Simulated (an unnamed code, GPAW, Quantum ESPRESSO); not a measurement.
# Simulated XPS, UPS and emission spectra of Li2O, part 3 of 9

Wanted: projected DOS of Li2O, weighted into photoemission and X-ray emission spectra, at several levels of theory.

unnamed code, Quantum ESPRESSO 7.5 and GPAW 26.7.0; DFT, PBE, plane-wave PAW, default files, scalar-relativistic (the session's first sound run).

So far. Step 2 (The base run): At this level the gap is 5.00 eV on the path. Step 3 (With PBEsol): At this level the gap is 4.84 eV on the path.

### Step 6. The same cell in Quantum ESPRESSO

This step: DFT, PBE, plane waves, ultrasoft GBRV pseudopotentials, scalar-relativistic (Quantum ESPRESSO 7.5).

The main run's cell is run in Quantum ESPRESSO, with other potentials, to see which digits hang on the program.

scf.in

```
&control
  calculation = 'scf'
  prefix = 'pes'
  outdir = './tmp'
  pseudo_dir = './pp'
  tprnfor = .true.
  tstress = .true.
/
&system
  ibrav = 0
  nat = 3
  ntyp = 2
  ecutwfc = 40.0
  ecutrho = 200.0
  occupations = 'smearing'
  nbnd = 16
  smearing = 'fd'
  degauss = 0.00147
/
&electrons
  conv_thr = 3e-09
  mixing_beta = 0.5
  electron_maxstep = 120
/
ATOMIC_SPECIES
O 15.9990 o_pbe_v1.2.uspp.F.UPF
Li 6.9400 li_pbe_v1.4.uspp.F.UPF
CELL_PARAMETERS angstrom
 0.000000000 2.305000000 2.305000000
 2.305000000 0.000000000 2.305000000
 2.305000000 2.305000000 0.000000000
ATOMIC_POSITIONS crystal
O 0.000000000 0.000000000 0.000000000
Li 0.750000000 0.750000000 0.750000000
Li 0.250000000 0.250000000 0.250000000
K_POINTS automatic
10 10 10 0 0 0
```

The run is started by

```bash
$ OMP_NUM_THREADS=1 mpirun -n 4 pw.x -nk 4 -in scf.in > scf.out
```

What it wrote:

```text
Program PWSCF v.7.5 starts

     This program is part of the open-source Quantum ESPRESSO suite
     for quantum simulation of materials; please cite
         "P. Giannozzi et al., J. Phys.:Condens. Matter 21 395502 (2009);
         "P. Giannozzi et al., J. Phys.:Condens. Matter 29 465901 (2017);
         "P. Giannozzi et al., J. Chem. Phys. 152 154105 (2020);
          URL
     in publications or presentations arising from this work. More details at

     Parallel version (MPI & OpenMP), running on       4 processor cores
     Number of MPI processes:                 4
     Threads/MPI process:                     1

     MPI processes distributed on     1 nodes
     572 MiB available memory on the printing compute node when the environment starts

     Current dimensions of program PWSCF are:
     Max number of different atomic species (ntypx) = 10
     Max number of k-points (npk) =  40000
     Max angular momentum in pseudopotentials (lmaxx) =  4
     Message from routine setup:
     using ibrav=0 with symmetry is DISCOURAGED, use correct ibrav instead

     K-points division:     npool     =       4
     Subspace diagonalization in iterative solution of the eigenvalue problem:
     a serial algorithm will be used

     G-vector sticks info
     --------------------
     sticks:   dense  smooth     PW     G-vecs:    dense   smooth      PW
     Sum         517     421    139                 7823     5673    1067

     Using Slab Decomposition

     bravais-lattice index     =            0
     lattice parameter (alat)  =       6.1601  a.u.
     unit-cell volume          =     165.2873 (a.u.)^3
     number of atoms/cell      =            3
     number of atomic types    =            2
     number of electrons       =        12.00
     number of Kohn-Sham states=           16
     kinetic-energy cutoff     =      40.0000  Ry
     charge density cutoff     =     200.0000  Ry
     scf convergence threshold =      3.0E-09
     mixing beta               =       0.5000
     number of iterations used =            8  plain     mixing
     Exchange-correlation=  SLA  PW   PBX  PBC
                           (   1   4   3   4   0   0   0)

     celldm(1)=   6.160058  celldm(2)=   0.000000  celldm(3)=   0.000000
     celldm(4)=   0.000000  celldm(5)=   0.000000  celldm(6)=   0.000000

     crystal axes: (cart. coord. in units of alat)
               a(1) = (   0.000000   0.707107   0.707107 )
               a(2) = (   0.707107   0.000000   0.707107 )
               a(3) = (   0.707107   0.707107   0.000000 )

     reciprocal axes: (cart. coord. in units 2 pi/alat)
               b(1) = ( -0.707107  0.707107  0.707107 )
               b(2) = (  0.707107 -0.707107  0.707107 )
               b(3) = (  0.707107  0.707107 -0.707107 )

     PseudoPot. # 1 for O  read from file:
     ./pp/o_pbe_v1.2.uspp.F.UPF
     Pseudo is Ultrasoft + core correction, Zval =  6.0
     Generated by new atomic code, or converted to UPF format
     Using radial grid of  737 points,  5 beta functions with:
                l(1) =   0
                l(2) =   0
                l(3) =   1
                l(4) =   1
                l(5) =   2
     Q(r) pseudized with  8 coefficients,  rinner =    0.900   0.900   0.900
                                                       0.900   0.900

     PseudoPot. # 2 for Li read from file:
     ./pp/li_pbe_v1.4.uspp.F.UPF
     Pseudo is Ultrasoft, Zval =  3.0
     Generated by new atomic code, or converted to UPF format
     Using radial grid of  751 points,  5 beta functions with:
                l(1) =   0
                l(2) =   0
                l(3) =   0
                l(4) =   1
                l(5) =   1
     Q(r) pseudized with 10 coefficients,  rinner =    1.150   1.150   1.150

     atomic species   valence    mass     pseudopotential
     O                 6.00    15.99900     O ( 1.00)
     Li                3.00     6.94000     Li( 1.00)

     48 Sym. Ops., with inversion, found

   Cartesian axes

     site n.     atom                  positions (alat units)
         1        O      tau(   1) = (   0.0000000   0.0000000   0.0000000  )
         2        Li     tau(   2) = (   1.0606602   1.0606602   1.0606602  )
         3        Li     tau(   3) = (   0.3535534   0.3535534   0.3535534  )

     number of k points=    47  Fermi-Dirac smearing, width (Ry)=  0.0015
                       cart. coord. in units 2pi/alat
        k(    1) = (   0.0000000   0.0000000   0.0000000), wk =   0.0020000
        k(    2) = (   0.0707107   0.0707107  -0.0707107), wk =   0.0160000
        k(    3) = (   0.1414214   0.1414214  -0.1414214), wk =   0.0160000
        k(    4) = (   0.2121320   0.2121320  -0.2121320), wk =   0.0160000
        k(    5) = (   0.2828427   0.2828427  -0.2828427), wk =   0.0160000
        k(    6) = (  -0.3535534  -0.3535534   0.3535534), wk =   0.0080000
        k(    7) = (   0.1414214  -0.0000000   0.0000000), wk =   0.0120000
        k(    8) = (   0.2121320   0.0707107  -0.0707107), wk =   0.0480000
        k(    9) = (   0.2828427   0.1414214  -0.1414214), wk =   0.0480000
        k(   10) = (   0.3535534   0.2121320  -0.2121320), wk =   0.0480000
        k(   11) = (  -0.2828427  -0.4242641   0.4242641), wk =   0.0480000
        k(   12) = (  -0.2121320  -0.3535534   0.3535534), wk =   0.0480000
        k(   13) = (  -0.1414214  -0.2828427   0.2828427), wk =   0.0480000
        k(   14) = (  -0.0707107  -0.2121320   0.2121320), wk =   0.0480000
        k(   15) = (   0.0000000  -0.1414214   0.1414214), wk =   0.0240000
        k(   16) = (   0.2828427  -0.0000000   0.0000000), wk =   0.0120000
[...]
k(   40) = (   0.0000000  -0.2828427   0.4242641), wk =   0.0480000
        k(   41) = (  -0.1414214  -0.5656854   0.7071068), wk =   0.0480000
        k(   42) = (  -0.0707107  -0.4949747   0.6363961), wk =   0.0960000
        k(   43) = (   0.0000000  -0.4242641   0.5656854), wk =   0.0480000
        k(   44) = (  -0.7071068   0.1414214   0.0000000), wk =   0.0240000
        k(   45) = (  -0.1414214  -0.4242641   0.7071068), wk =   0.0480000
        k(   46) = (  -0.0707107  -0.3535534   0.6363961), wk =   0.0480000
        k(   47) = (  -0.7071068   0.2828427   0.0000000), wk =   0.0240000

     Dense  grid:     7823 G-vectors     FFT dimensions: (  27,  27,  27)

     Smooth grid:     5673 G-vectors     FFT dimensions: (  25,  25,  25)

     Check: negative core charge=   -0.000003

[...]
iteration #  7     ecut=    40.00 Ry     beta= 0.50
     Davidson diagonalization with overlap
     ethr =  9.33E-09,  avg # of iterations =  1.7

     total energy              =     -61.50543442 Ry
     estimated scf accuracy    <       0.00000001 Ry

     iteration #  8     ecut=    40.00 Ry     beta= 0.50
     Davidson diagonalization with overlap
     ethr =  1.08E-10,  avg # of iterations =  3.6

     End of self-consistent calculation

          k = 0.0000 0.0000 0.0000 (   725 PWs)   bands (ev):

   -40.1073 -39.7709 -12.5831   2.8269   2.8269   2.8269   8.1526  14.8151
    14.8151  14.8151  21.9123  21.9123  21.9123  24.2699  24.2699  30.6812

          k = 0.0707 0.0707-0.0707 (   706 PWs)   bands (ev):

   -40.0977 -39.7780 -12.5639   2.4856   2.7793   2.7793   8.4273  14.8348
    14.9617  14.9617  20.8783  20.8783  22.2518  25.7955  25.7955  29.5701

          k = 0.1414 0.1414-0.1414 (   697 PWs)   bands (ev):

   -40.0704 -39.7987 -12.5118   1.7002   2.6599   2.6599   9.1211  14.7626
    15.2332  15.2332  19.8660  19.8660  23.1566  28.0996  28.0996  28.6300

          k = 0.2121 0.2121-0.2121 (   700 PWs)   bands (ev):

   -40.0290 -39.8318 -12.4435   0.8665   2.5218   2.5218  10.0665  14.3608
    15.2615  15.2615  19.7864  19.7864  24.3259  28.0803  29.0036  29.0036

          k = 0.2828 0.2828-0.2828 (   715 PWs)   bands (ev):

   -39.9789 -39.8753 -12.3847   0.2629   2.4167   2.4167  11.1674  13.5546
    15.0572  15.0572  20.3781  20.3781  25.3642  27.9233  28.6077  28.6077

          k =-0.3536-0.3536 0.3536 (   718 PWs)   bands (ev):

   -39.9263 -39.9253 -12.3614   0.0448   2.3780   2.3780  12.0913  12.7132
    14.9458  14.9458  20.7522  20.7522  25.8047  27.9266  28.2834  28.2834

          k = 0.1414-0.0000 0.0000 (   701 PWs)   bands (ev):

   -40.0948 -39.7800 -12.5577   2.5554   2.6757   2.6757   8.4856  14.9107
    14.9107  15.1001  19.4873  22.5782  22.5782  24.5512  26.3814  30.2632

          k = 0.2121 0.0707-0.0707 (   693 PWs)   bands (ev):

   -40.0741 -39.7954 -12.5172   1.9563   2.5132   2.6293   8.9483  14.9069
    15.0791  15.5240  18.3674  22.0521  23.3660  26.5134  26.9130  29.9190

          k = 0.2828 0.1414-0.1414 (   707 PWs)   bands (ev):

[...]
k = 0.3536 0.2121-0.2121 (   711 PWs)   bands (ev):

[...]
k =-0.2828-0.4243 0.4243 (   713 PWs)   bands (ev):

[...]
k =-0.2121-0.3536 0.3536 (   707 PWs)   bands (ev):

[...]
k =-0.1414-0.2828 0.2828 (   706 PWs)   bands (ev):

[...]
k =-0.0707-0.2121 0.2121 (   704 PWs)   bands (ev):

[...]
k = 0.0000-0.1414 0.1414 (   703 PWs)   bands (ev):

[...]
k = 0.2828-0.0000 0.0000 (   693 PWs)   bands (ev):

[...]
k = 0.3536 0.0707-0.0707 (   708 PWs)   bands (ev):

[...]
k = 0.4243 0.1414-0.1414 (   698 PWs)   bands (ev):

[...]
k =-0.2121-0.4950 0.4950 (   704 PWs)   bands (ev):

[...]
k =-0.1414-0.4243 0.4243 (   699 PWs)   bands (ev):

[...]
k =-0.0707-0.3536 0.3536 (   697 PWs)   bands (ev):

[...]
k = 0.0000-0.2828 0.2828 (   702 PWs)   bands (ev):

[...]
k = 0.4243 0.0000-0.0000 (   709 PWs)   bands (ev):

[...]
k = 0.4950 0.0707-0.0707 (   701 PWs)   bands (ev):

[...]
k =-0.1414-0.5657 0.5657 (   707 PWs)   bands (ev):

[...]
k =-0.0707-0.4950 0.4950 (   703 PWs)   bands (ev):

[...]
k =-0.0000-0.4243 0.4243 (   704 PWs)   bands (ev):

[...]
k = 0.5657-0.0000 0.0000 (   700 PWs)   bands (ev):

[...]
k =-0.0707-0.6364 0.6364 (   712 PWs)   bands (ev):

[...]
k = 0.0000-0.5657 0.5657 (   710 PWs)   bands (ev):

[...]
k =-0.7071 0.0000 0.0000 (   692 PWs)   bands (ev):

[...]
k = 0.2828 0.1414 0.0000 (   697 PWs)   bands (ev):

[...]
k = 0.3536 0.2121-0.0707 (   708 PWs)   bands (ev):

[...]
k =-0.2828-0.4243 0.5657 (   706 PWs)   bands (ev):

[...]
k =-0.2121-0.3536 0.4950 (   710 PWs)   bands (ev):

[...]
k = 0.4243 0.1414-0.0000 (   702 PWs)   bands (ev):

[...]
k =-0.2121-0.4950 0.6364 (   706 PWs)   bands (ev):

[...]
k =-0.1414-0.4243 0.5657 (   707 PWs)   bands (ev):

[...]
k =-0.0707-0.3536 0.4950 (   707 PWs)   bands (ev):

[...]
k = 0.0000-0.2828 0.4243 (   705 PWs)   bands (ev):

[...]
k =-0.1414-0.5657 0.7071 (   711 PWs)   bands (ev):

[...]
k =-0.0707-0.4950 0.6364 (   703 PWs)   bands (ev):

[...]
k = 0.0000-0.4243 0.5657 (   711 PWs)   bands (ev):

[...]
k =-0.7071 0.1414 0.0000 (   716 PWs)   bands (ev):

   -39.9649 -39.8762 -12.3126   1.2436   1.2701   1.4157   8.4437  15.4392
    16.5436  17.5110  19.0518  23.7835  24.5959  26.5768  30.1353  30.2687

          k =-0.1414-0.4243 0.7071 (   708 PWs)   bands (ev):

   -39.9496 -39.8942 -12.3213   0.7694   1.4475   1.7257   9.9660  13.6148
    16.6423  16.9310  19.5956  22.1262  25.5822  27.3400  28.6417  29.0460

          k =-0.0707-0.3536 0.6364 (   706 PWs)   bands (ev):

   -39.9212 -39.9211 -12.3097   0.7767   1.4199   1.5582  10.1723  13.3003
    16.8342  16.9093  20.8309  21.0134  26.0239  27.4199  28.1033  28.6968

          k =-0.7071 0.2828 0.0000 (   712 PWs)   bands (ev):

   -39.9376 -39.9037 -12.3053   1.0324   1.2986   1.3644   9.7232  13.7018
    16.8298  17.1976  20.2139  22.1224  25.5146  27.1251  28.3043  28.9753

     the Fermi energy is     4.6468 ev

!    total energy              =     -61.50543443 Ry
     estimated scf accuracy    <          3.5E-10 Ry
     smearing contrib. (-TS)   =       0.00000000 Ry
     internal energy E=F+TS    =     -61.50543443 Ry

     The total energy is F=E-TS. E is the sum of the following terms:
     one-electron contribution =     -25.11440518 Ry
     hartree contribution      =      15.29541069 Ry
     xc contribution           =     -14.38723685 Ry
     ewald contribution        =     -37.29920310 Ry

     convergence has been achieved in   8 iterations

     Forces acting on atoms (cartesian axes, Ry/au):

     atom    1 type  1   force =    -0.00000000    0.00000000    0.00000000
     atom    2 type  2   force =     0.00000000    0.00000000    0.00000000
     atom    3 type  2   force =    -0.00000000   -0.00000000   -0.00000000

     Total force =     0.000000     Total SCF correction =     0.000000

     Computing stress (Cartesian axis) and pressure

          total   stress  (Ry/bohr**3)                   (kbar)     P=        8.66
   0.00005888   0.00000000   0.00000000            8.66        0.00        0.00
   0.00000000   0.00005888  -0.00000000            0.00        8.66       -0.00
   0.00000000  -0.00000000   0.00005888            0.00       -0.00        8.66

     XML data file, charge density, pseudopotentials, collected wavefunctions

     Called by init_run:

     Called by electrons:

     Called by c_bands:

     Called by *egterg:

     Called by h_psi:

     General routines

     Parallel routines

=------------------------------------------------------------------------------=
   JOB DONE.
=------------------------------------------------------------------------------=
```

Numbers from this step:

- free energy: -836.8241 eV
- Fermi energy: 4.647 eV
- pressure: 0.866 GPa
- gap on the k-mesh: 5.014 eV

At this level the gap is 5.01 eV on the k-mesh of the self-consistent run, which can miss the band edges.

(Continued in part 4 of 9.)

[Logs are printed without paths, hosts, clocks, repeated set-up lines and the standing remarks that a program may print on its own settings, such as how far it seeks lower states.]

[Hosts, paths, dates, database ids (printed as entryN), source tags and the programs' standing remarks are cut or masked in the printed files.]

[Maps of the electrostatic potential energy from the unnamed code leave out the sawtooth potential of an applied field or a dipole correction, so their vacuum need not be flat; work functions include it.]

[Peak lists hold at most the 14 tallest peaks of each spectrum; further lines can be left out.]
